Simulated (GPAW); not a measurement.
# Cost against accuracy in the optics of AlFe

Aim: to see which settings the spectrum of AlFe depends on, and what each costs.

Calculated with GPAW 26.7.0; DFT, PBE, plane-wave PAW (GPAW data sets), scalar-relativistic, RPA, optical limit.

### Step 1. Set-up

Symmetry: Pm-3m, No. 221, cubic system. Conventional cell: a = 2.910 Å, b = 2.910 Å, c = 2.910 Å, α = 90.00°, β = 90.00°, γ = 90.00°. Fe has 8 Al at 2.52 Å nearest. Al has 8 Fe at 2.52 Å nearest. Farther neighbours are not listed.

### Step 2. Ground state

First the ground state: is it a metal or has it a gap?

This step: DFT, PBE, plane-wave PAW (GPAW data sets), scalar-relativistic, ground state (GPAW 26.7.0).

Input file gs.py:

```python
from ase import Atoms
from ase.dft.bandgap import bandgap
from gpaw import GPAW, PW, FermiDirac

atoms = Atoms(['Fe', 'Al'],
              cell=[[2.910000000000, 0.000000000000, 0.000000000000],
                    [0.000000000000, 2.910000000000, 0.000000000000],
                    [0.000000000000, 0.000000000000, 2.910000000000]],
              scaled_positions=[[0.500000000000, 0.500000000000, 0.500000000000],
                                [0.000000000000, 0.000000000000, 0.000000000000]],
              pbc=[True, True, True])
atoms.set_initial_magnetic_moments([3.0, 0.0])
atoms.calc = GPAW(mode=PW(450), xc='PBE', kpts={'size': (8, 8, 8), 'gamma': True},
                  occupations=FermiDirac(0.05), maxiter=150, txt='gs.txt')
print('energy (eV)', atoms.get_potential_energy())
print('Fermi level (eV)', atoms.calc.get_fermi_level())
print('valence electrons', atoms.calc.get_number_of_electrons())
print('gap (eV)', bandgap(atoms.calc, output=None)[0])
print('direct gap (eV)', bandgap(atoms.calc, direct=True, output=None)[0])
print('moments', atoms.get_magnetic_moments().round(3).tolist())
atoms.calc.write('gs.gpw')
```

Command:

```bash
$ OMP_NUM_THREADS=1 python gs.py
```

Numbers of over 12 decimals in the logs are rounded to 6 here.

The log of the run:

```text
__  _  _
 | _ |_)|_||  |
 |__||  | ||/\| - 26.7.0

Versions:
  Python: 3.12.14
  ASE:    3.29.0
  Numpy:  2.5.5
  Scipy:  1.18.1
  Libxc:  7.0.0

Input parameters:
  mode=PW(ecut=450.000000),
  kpts=MonkhorstPack(size=(8, 8, 8), gamma=True),
  maxiter=150,
  occupations=Occupations(name='fermi-dirac', width=0.05, fixmagmom=False),
  xc=XC(name='PBE')

Diagonalizing LCAO Hamiltonian
Converting LCAO to pw mode
[...]
|          2 |         7.075 |     1.000 |         6.639 |     1.000 |
[...]
|         11 |        24.026 |     0.000 |        23.903 |     0.000 |
|         12 |        30.446 |     0.000 |        30.405 |     0.000 |

No gap
No difference between direct/indirect transitions

--- standard output ---
energy (eV) -13.327861
Fermi level (eV) 9.117373
valence electrons 11.0
gap (eV) 0.0
direct gap (eV) 0.0
moments [-0.779, 0.03]
[key lines of the parts left out:]
Converged in 18 steps
Free energy:     -13.337816
dipole moment: (-4.969919, -4.969919, -4.969919)  # |e|*Ang
```

The job ended after 18 s (1 thread of Arm Neoverse V1, shared host; peak memory 0.13 GiB).

This step gave:

| Quantity | Value |
| --- | --- |
| energy | -13.33 eV |
| Fermi energy | 9.117 eV |
| electrons | 11 |
| site moments | -0.779, 0.03 μB |

There are states at the Fermi level within the smearing, so the occupations stay smeared and the carriers get a Drude term.

### Step 3. Bands for the response

At the fixed density, many empty bands are solved on the mesh of the response, since the spectrum sums over them.

This step: DFT, PBE, plane-wave PAW (GPAW data sets), scalar-relativistic, bands at fixed density (GPAW 26.7.0).

Input file nscf.py:

```python
from ase.dft.bandgap import bandgap
from gpaw import GPAW, FermiDirac

calc = GPAW('gs.gpw').fixed_density(kpts={'size': (16, 16, 16), 'gamma': True}, nbands=27, convergence={'bands': 21},
                                    occupations=FermiDirac(0.05), txt='nscf.txt')
print('gap (eV)', bandgap(calc, output=None)[0])
print('direct gap (eV)', bandgap(calc, direct=True, output=None)[0])
print('top band over the Fermi level (eV)', min(calc.get_eigenvalues(kpt=k)[20] for k in range(len(calc.get_ibz_k_points()))) - calc.get_fermi_level())
calc.write('full.gpw', mode='all')
```

Command:

```bash
$ OMP_NUM_THREADS=1 python nscf.py
```

The log of the run:

```text
Diagonalizing LCAO Hamiltonian
Converting LCAO to pw mode
convergence criteria:
- Maximum integral of absolute [eigenst]ate change: 4e-08 eV^2 / valence electron
maximum number of iterations: 150

SCF iterations
|iter     |      energy | eigst |  dens |  magmom |
|iter:   1||             | +2.66 |       |  -0.7522|
|iter:   2||             | +0.99 |       |  -0.7522|
|iter:   3||             | +0.17 |       |  -0.7522|
[...]
|iter:   9||             | -6.98 |       |  -0.7522|
|iter:  10||             | -7.33 |       |  -0.7522|
|iter:  11||             | -7.72c|       |  -0.7522|
SCF steps: 11
  __  _  _
 | _ |_)|_||  |
 |__||  | ||/\| - 26.7.0

Versions:
  Python: 3.12.14
  ASE:    3.29.0
  Numpy:  2.5.5
  Scipy:  1.18.1
  Libxc:  7.0.0

Input parameters:
  mode=PW(ecut=450.000000),
  convergence={'bands': 21},
  gpts=array([15, 15, 15]),
  kpts=MonkhorstPack(size=(16, 16, 16), gamma=True),
  maxiter=150,
  nbands=27,
  occupations=Occupations(name='fermi-dirac', width=0.05, fixmagmom=False),
  parallel={},
  xc=XC(name='PBE')

--- standard output ---
gap (eV) 0.0
direct gap (eV) 0.0
top band over the Fermi level (eV) 25.809604
```

It took 80 s on 1 thread; peak memory 0.23 GiB.

### Step 4. Dielectric function, RPA

Local fields let the induced charge screen the field inside the cell, which as a rule lowers ε, most along directions where the density is uneven.

This step: DFT, PBE, plane-wave PAW (GPAW data sets), scalar-relativistic, RPA, optical limit (GPAW 26.7.0).

Input file df.py:

```python
from gpaw.response.df import DielectricFunction

df = DielectricFunction('full.gpw', frequencies={'type': 'nonlinear', 'domega0': 0.03, 'omega2': 8},
                        ecut=50,
                        eta=0.1,
                        nbands=21,
                        rate=0.1,
                        txt='df.txt')
for direction in ['x']:
    df.get_dielectric_function(xc='RPA', direction=direction, filename=f'df_{direction}.csv')
```

Command:

```bash
$ OMP_NUM_THREADS=1 python df.py
```

The log of the run:

```text
Using integrator: PointIntegrator
NonLinearFrequencyDescriptor(from 0.000 to 42.305 eV, 443 points)
Nonperiodic BCs:  [False False False]
Using integrator: PointIntegrator
NonLinearFrequencyDescriptor(from 0.000 to 42.305 eV, 443 points)
Nonperiodic BCs:  [False False False]
Using integrator: PointIntegrator

Calculating chi0 body with:
    Ground state adapter containing:
    Number of spins: 2
    Number of kpoints: 4096
    Number of irreducible kpoints: 165
    Number of completely occupied states: 3
    Number of partially occupied states: 7

[...]
Integral kind: spectral function wings

Calculating drude chi0 with:
    Number of frequency points:443
    Plasma frequency decay rate: 0.1 eV

    Ground state adapter containing:
    Number of spins: 2
    Number of kpoints: 4096
    Number of irreducible kpoints: 165
    Number of completely occupied states: 3
    Number of partially occupied states: 7

Symmetries of q_c:
    Direct symmetries (Uq -> q): 48
    Indirect symmetries (TUq -> q): 0
In total 48 allowed symmetries.

165 groups of equivalent kpoints. 95.9716796875% reduction.

Integral kind: intraband
Plasma frequency:
[[4.93-0.j 0.  +0.j 0.  +0.j]
 [0.  +0.j 4.93-0.j 0.  +0.j]
 [0.  +0.j 0.  +0.j 4.93-0.j]]
```

It took 13 s on 1 thread; peak memory 0.23 GiB.

Numbers from this step:

| Property | Result |
| --- | --- |
| centre of weight of the strongest loss peak in the window | 17.79 eV |

The Im ε, E ∥ x has structure finer than the step of the table below, so its rows give means over 0.5 eV, whole bins alone (the curve runs from 0.305 to 25.0 eV). Peaks (eV: height): 1.49: 18.6, 4.98: 13.9, 6.23: 12.0.

Sum at mesh points, not converged in k. The Im ε, E ∥ x by photon energy; means over each step:

photon energy (eV), Im ε, E ∥ x and a bar:
```
      1.0         17 ##############################
      1.5         17 ##############################
      2.0         12 #####################
      2.5         11 ###################
      3.0          7 ############
      3.5          5 #########
      4.0          4 ########
      4.5          7 ############
      5.0         12 #####################
      5.5          8 ###############
      6.0         10 ##################
      6.5         11 ###################
      7.0          8 ##############
      7.5          7 ############
      8.0          6 ###########
      8.5          5 ########
      9.0          4 ######
      9.5          3 #####
     10.0          2 ####
     10.5          2 ###
     11.0          2 ###
     11.5          1 ##
     12.0          1 ##
     12.5          1 #
     13.0          1 #
     13.5          1 #
     14.0          1 #
     14.5          1 #
     15.0          1 #
     15.5          1 #
     16.0          0 
     16.5          0 
     17.0          0 
     17.5          0 
     18.0          0 
     18.5          0 
     19.0          0 
     19.5          0 
     20.0          0 
     20.5          0 
     21.0          0 
     21.5          0 
     22.0          0 
     22.5          0 
     23.0          0 
     23.5          0 
     24.0          0 
     24.5          0
```

### Step 5. Local-field cutoff, 15 eV

Local fields come from the short-wavelength part of the response; the cutoff sets how many plane waves describe it.

Changes to df.py since step 4:

```diff
@@ -3,3 +3,3 @@
 df = DielectricFunction('full.gpw', frequencies={'type': 'nonlinear', 'domega0': 0.03, 'omega2': 8},
-                        ecut=50,
+                        ecut=15,
                         eta=0.1,
```

Command:

```bash
$ OMP_NUM_THREADS=1 python df.py
```

The log of the run:

```text
Using integrator: PointIntegrator
NonLinearFrequencyDescriptor(from 0.000 to 42.305 eV, 443 points)
Nonperiodic BCs:  [False False False]
Using integrator: PointIntegrator
NonLinearFrequencyDescriptor(from 0.000 to 42.305 eV, 443 points)
Nonperiodic BCs:  [False False False]
Using integrator: PointIntegrator

Calculating chi0 body with:
    Ground state adapter containing:
    Number of spins: 2
    Number of kpoints: 4096
    Number of irreducible kpoints: 165
    Number of completely occupied states: 3
    Number of partially occupied states: 7

[...]
Integral kind: spectral function wings

Calculating drude chi0 with:
    Number of frequency points:443
    Plasma frequency decay rate: 0.1 eV

    Ground state adapter containing:
    Number of spins: 2
    Number of kpoints: 4096
    Number of irreducible kpoints: 165
    Number of completely occupied states: 3
    Number of partially occupied states: 7

Symmetries of q_c:
    Direct symmetries (Uq -> q): 48
    Indirect symmetries (TUq -> q): 0
In total 48 allowed symmetries.

165 groups of equivalent kpoints. 95.9716796875% reduction.

Integral kind: intraband
Plasma frequency:
[[4.93-0.j 0.  +0.j 0.  +0.j]
 [0.  +0.j 4.93-0.j 0.  +0.j]
 [0.  +0.j 0.  +0.j 4.93-0.j]]
```

Elapsed: 13 s, on 1 thread; peak memory 0.23 GiB.

Numbers from this step:

| Quantity | Value |
| --- | --- |
| centre of weight of the strongest loss peak in the window | 17.91 eV |

The local-field cutoff is low, so local fields may not be converged.

The Im ε has structure finer than the step of the table below, so its rows give means over 1 eV, whole bins alone (the curve runs from 0.305 to 25.0 eV). Peaks (eV: height): base run 1.5: 18.6, 5.0: 13.9, 6.2: 12.0; local-field cutoff, 15 eV 1.5: 18.7, 5.0: 14.1, 6.2: 12.1.

The runs together. The Im ε by photon energy; means over each step:

| photon energy (eV) | base run | local-field cutoff, 15 eV |
| --- | --- | --- |
| 1 | 21.1 | 21.2 |
| 2 | 13.0 | 13.1 |
| 3 | 7.32 | 7.40 |
| 4 | 4.71 | 4.78 |
| 5 | 10.3 | 10.5 |
| 6 | 10.1 | 10.2 |
| 7 | 8.36 | 8.62 |
| 8 | 6.02 | 6.14 |
| 9 | 3.64 | 3.64 |
| 10 | 2.37 | 2.38 |
| 11 | 1.74 | 1.76 |
| 12 | 1.18 | 1.19 |
| 13 | 0.880 | 0.890 |
| 14 | 0.707 | 0.711 |
| 15 | 0.613 | 0.621 |
| 16 | 0.467 | 0.476 |
| 17 | 0.420 | 0.438 |
| 18 | 0.407 | 0.395 |
| 19 | 0.356 | 0.322 |
| 20 | 0.344 | 0.294 |
| 21 | 0.310 | 0.254 |
| 22 | 0.292 | 0.221 |
| 23 | 0.253 | 0.179 |
| 24 | 0.247 | 0.164 |

The centre of weight of the strongest loss peak goes from 17.8 to 17.9 eV, at about the same cost with the bands' step included (this step alone took 13 s, against 13 s).

### Step 6. A changed input

In this try the input is made faulty on purpose, to show what that does.

Changes to df.py since step 5:

```diff
@@ -3,4 +3,4 @@
 df = DielectricFunction('full.gpw', frequencies={'type': 'nonlinear', 'domega0': 0.03, 'omega2': 8},
-                        ecut=15,
-                        eta=0.1,
+                        ecut=50,
+                        eta=0.005,
                         nbands=21,
```

Command:

```bash
$ OMP_NUM_THREADS=1 python df.py
```

The log of the run:

```text
Using integrator: PointIntegrator
NonLinearFrequencyDescriptor(from 0.000 to 42.305 eV, 443 points)
Nonperiodic BCs:  [False False False]
Using integrator: PointIntegrator
NonLinearFrequencyDescriptor(from 0.000 to 42.305 eV, 443 points)
Nonperiodic BCs:  [False False False]
Using integrator: PointIntegrator

Calculating chi0 body with:
    Ground state adapter containing:
    Number of spins: 2
    Number of kpoints: 4096
    Number of irreducible kpoints: 165
    Number of completely occupied states: 3
    Number of partially occupied states: 7

    Linear response parametrization:
    q_c: [0.0, 0.0, 0.0]
    Number of frequency points: 443
    Planewave cutoff: 50.0
    Number of bands: 21
    Number of planewaves: 19
    Broadening (eta): 0.005

Integrating chi0 body.

Symmetries of q_c:
    Direct symmetries (Uq -> q): 48
    Indirect symmetries (TUq -> q): 0
In total 48 allowed symmetries.

165 groups of equivalent kpoints. 95.9716796875% reduction.

Integral kind: spectral function

Calculating chi0 optical extensions with:
    Ground state adapter containing:
    Number of spins: 2
    Number of kpoints: 4096
    Number of irreducible kpoints: 165
    Number of completely occupied states: 3
    Number of partially occupied states: 7

    Linear response parametrization:
    Number of frequency points: 443
    Planewave cutoff: 50.0
    Number of bands: 21
    Number of planewaves: 19
    Broadening (eta): 0.005
Integrating chi0 head and wings.

Symmetries of q_c:
    Direct symmetries (Uq -> q): 48
    Indirect symmetries (TUq -> q): 0
In total 48 allowed symmetries.

165 groups of equivalent kpoints. 95.9716796875% reduction.

Integral kind: spectral function wings

Calculating drude chi0 with:
    Number of frequency points:443
    Plasma frequency decay rate: 0.1 eV

    Ground state adapter containing:
    Number of spins: 2
    Number of kpoints: 4096
    Number of irreducible kpoints: 165
    Number of completely occupied states: 3
    Number of partially occupied states: 7

Symmetries of q_c:
    Direct symmetries (Uq -> q): 48
    Indirect symmetries (TUq -> q): 0
In total 48 allowed symmetries.

165 groups of equivalent kpoints. 95.9716796875% reduction.

Integral kind: intraband
Plasma frequency:
[[4.93-0.j 0.  +0.j 0.  +0.j]
 [0.  +0.j 4.93-0.j 0.  +0.j]
 [0.  +0.j 0.  +0.j 4.93-0.j]]
```

The job ended after 14 s (1 thread; peak memory 0.23 GiB).

The run finished. A setting was moved off its sound value on purpose, so it serves as a test and not as the result.

The fault put into the input: a broadening far under the mesh's level spacing.

The base run's input doesn't have this fault.

The centre of weight of the strongest loss peak goes from 17.8 to 17.7 eV, at about the same cost with the bands' step included (this step alone took 14 s, against 13 s). The lines are 0.005 eV wide here and 0.1 eV there, which moves peaks by itself.

The Im ε has structure finer than the step of the table below, so its rows give means over 0.5 eV, whole bins alone (the curve runs from 0.305 to 25.0 eV). Peaks (eV: height): sound run 1.49: 18.6, 4.98: 13.9, 6.23: 12.0; this run 0.56: 51.3, 0.85: 31.8, 1.08: 23.5, 1.49: 28.1, 1.59: 25.4, 4.75: 17.9, 5.03: 22.6.

The runs together. The Im ε by photon energy; means over each step:

| photon energy (eV) | sound run | this run |
| --- | --- | --- |
| 1.0 | 16.8 | 16.5 |
| 1.5 | 16.8 | 19.1 |
| 2.0 | 12.0 | 11.9 |
| 2.5 | 10.8 | 11.5 |
| 3.0 | 7.09 | 6.93 |
| 3.5 | 5.03 | 4.60 |
| 4.0 | 4.43 | 3.94 |
| 4.5 | 6.91 | 6.49 |
| 5.0 | 12.1 | 13.7 |
| 5.5 | 8.48 | 7.97 |
| 6.0 | 10.2 | 10.6 |
| 6.5 | 10.8 | 11.5 |
| 7.0 | 8.12 | 8.08 |
| 7.5 | 6.95 | 6.92 |
| 8.0 | 6.29 | 6.62 |
| 8.5 | 4.66 | 4.54 |
| 9.0 | 3.59 | 3.49 |
| 9.5 | 2.84 | 2.74 |
| 10.0 | 2.35 | 2.29 |
| 10.5 | 2.06 | 2.01 |
| 11.0 | 1.75 | 1.77 |
| 11.5 | 1.45 | 1.41 |
| 12.0 | 1.14 | 1.07 |
| 12.5 | 0.970 | 0.925 |
| 13.0 | 0.901 | 0.887 |
| 13.5 | 0.740 | 0.670 |
| 14.0 | 0.728 | 0.719 |
| 14.5 | 0.653 | 0.623 |
| 15.0 | 0.645 | 0.659 |
| 15.5 | 0.519 | 0.483 |
| 16.0 | 0.457 | 0.430 |
| 16.5 | 0.442 | 0.430 |
| 17.0 | 0.418 | 0.402 |
| 17.5 | 0.412 | 0.401 |
| 18.0 | 0.397 | 0.379 |
| 18.5 | 0.394 | 0.396 |
| 19.0 | 0.347 | 0.329 |
| 19.5 | 0.358 | 0.352 |
| 20.0 | 0.346 | 0.341 |
| 20.5 | 0.322 | 0.309 |
| 21.0 | 0.312 | 0.307 |
| 21.5 | 0.297 | 0.286 |
| 22.0 | 0.295 | 0.291 |
| 22.5 | 0.276 | 0.272 |
| 23.0 | 0.249 | 0.237 |
| 23.5 | 0.239 | 0.227 |
| 24.0 | 0.248 | 0.239 |
| 24.5 | 0.257 | 0.247 |

### Step 7. Tetrahedron sum

Tetrahedron integration interpolates energies linearly between mesh points.

Changes to df.py since step 6:

```diff
@@ -4,4 +4,5 @@
                         ecut=50,
-                        eta=0.005,
+                        eta=0.1,
                         nbands=21,
+                        integrationmode='tetrahedron integration',
                         rate=0.1,
```

Command:

```bash
$ OMP_NUM_THREADS=1 python df.py
```

The log of the run:

```text
Using integrator: TetrahedronIntegrator
NonLinearFrequencyDescriptor(from 0.000 to 42.305 eV, 443 points)
Nonperiodic BCs:  [False False False]
Using integrator: TetrahedronIntegrator
NonLinearFrequencyDescriptor(from 0.000 to 42.305 eV, 443 points)
Nonperiodic BCs:  [False False False]
Using integrator: TetrahedronIntegrator

Calculating chi0 body with:
    Ground state adapter containing:
    Number of spins: 2
    Number of kpoints: 4096
    Number of irreducible kpoints: 165
    Number of completely occupied states: 3
    Number of partially occupied states: 7

[...]
In total 48 allowed symmetries.

165 groups of equivalent kpoints. 95.9716796875% reduction.

Calculating drude chi0 with:
    Number of frequency points:443
    Plasma frequency decay rate: 0.1 eV

    Ground state adapter containing:
    Number of spins: 2
    Number of kpoints: 4096
    Number of irreducible kpoints: 165
    Number of completely occupied states: 3
    Number of partially occupied states: 7

Symmetries of q_c:
    Direct symmetries (Uq -> q): 48
    Indirect symmetries (TUq -> q): 0
In total 48 allowed symmetries.

165 groups of equivalent kpoints. 95.9716796875% reduction.

Plasma frequency:
[[4.81+0.j 0.  +0.j 0.  +0.j]
 [0.  +0.j 4.81+0.j 0.  +0.j]
 [0.  +0.j 0.  +0.j 4.81+0.j]]
```

The job ended after 23 s (1 thread; peak memory 0.25 GiB).

The tetrahedron sum gives smoother curves; where it departs from the point sum, at least one of the two isn't converged on this mesh.

The Im ε has structure finer than the step of the table below, so its rows give means over 1 eV, whole bins alone (the curve runs from 0.305 to 25.0 eV). Peaks (eV: height): base run 1.5: 18.6, 5.0: 13.9, 6.2: 12.0; tetrahedron sum 5.0: 13.0, 6.2: 11.8.

The runs together. Table of Im ε by photon energy; means over each step:

| photon energy (eV) | base run | tetrahedron sum |
| --- | --- | --- |
| 1 | 21.1 | 24.2 |
| 2 | 13.0 | 13.3 |
| 3 | 7.32 | 7.48 |
| 4 | 4.71 | 4.65 |
| 5 | 10.3 | 10.2 |
| 6 | 10.1 | 9.72 |
| 7 | 8.36 | 8.52 |
| 8 | 6.02 | 6.33 |
| 9 | 3.64 | 3.77 |
| 10 | 2.37 | 2.38 |
| 11 | 1.74 | 1.82 |
| 12 | 1.18 | 1.20 |
| 13 | 0.880 | 0.880 |
| 14 | 0.707 | 0.741 |
| 15 | 0.613 | 0.599 |
| 16 | 0.467 | 0.467 |
| 17 | 0.420 | 0.429 |
| 18 | 0.407 | 0.406 |
| 19 | 0.356 | 0.357 |
| 20 | 0.344 | 0.333 |
| 21 | 0.310 | 0.320 |
| 22 | 0.292 | 0.295 |
| 23 | 0.253 | 0.254 |
| 24 | 0.247 | 0.248 |

The centre of weight of the strongest loss peak goes from 17.8 to 17.9 eV, at about the same cost with the bands' step included (this step alone took 23 s, against 13 s).

### Step 8. The ladder

Missteps, static runs and runs along another axis are left out of this table.

Times include the step that made the bands; memory is that of the last step alone.

Times are for 1 thread of Arm Neoverse V1, shared host. The series side by side:

| no. | run | centre of weight of the strongest loss peak in the window (eV) | time | memory (GiB) |
| --- | --- | --- | --- | --- |
| 1 | dielectric function, RPA | 17.79 | 93 s | 0.23 |
| 2 | local-field cutoff, 15 eV | 17.91 | 93 s | 0.23 |
| 3 | tetrahedron sum | 17.91 | 1.7 min | 0.25 |

### Step 9. Outcome

- centre of weight of the strongest loss peak in the window, first axis: 17.8 eV

In words: The centre of weight of the loss peak changes by under 1 % in “local-field cutoff, 15 eV” and “tetrahedron sum”. The carriers' damping of 0.1 eV is typed, not computed; it shapes the response at the lowest energies. The magnetic state comes from one start and need not be the lowest. In this version of GPAW the matrix elements of the optical limit are incomplete, which can lower ε − 1 by up to a tenth where first-row anions or d states rule, and shift it by more in d metals. GPAW's carrier term has the form −ωp²/(ω + i·rate)², which damps like twice the rate and fails at low energy, so the curves leave the lowest energies out. In the base run the sum runs over mesh points 0.13 Å⁻¹ apart with no interpolation, so peaks are partly noise of the mesh, and the Drude plasma energy, a sum over the Fermi surface, isn't converged.

[Machine, clock and banner lines and Python warnings are left out of the logs.]

[Logs are printed without paths, hosts, clocks, repeated set-up lines and the standing remarks that a program may print on its own settings, such as how far it seeks lower states.]

[Hosts, paths, dates, database ids (printed as entryN), source tags and the programs' standing remarks are cut or masked in the printed files.]
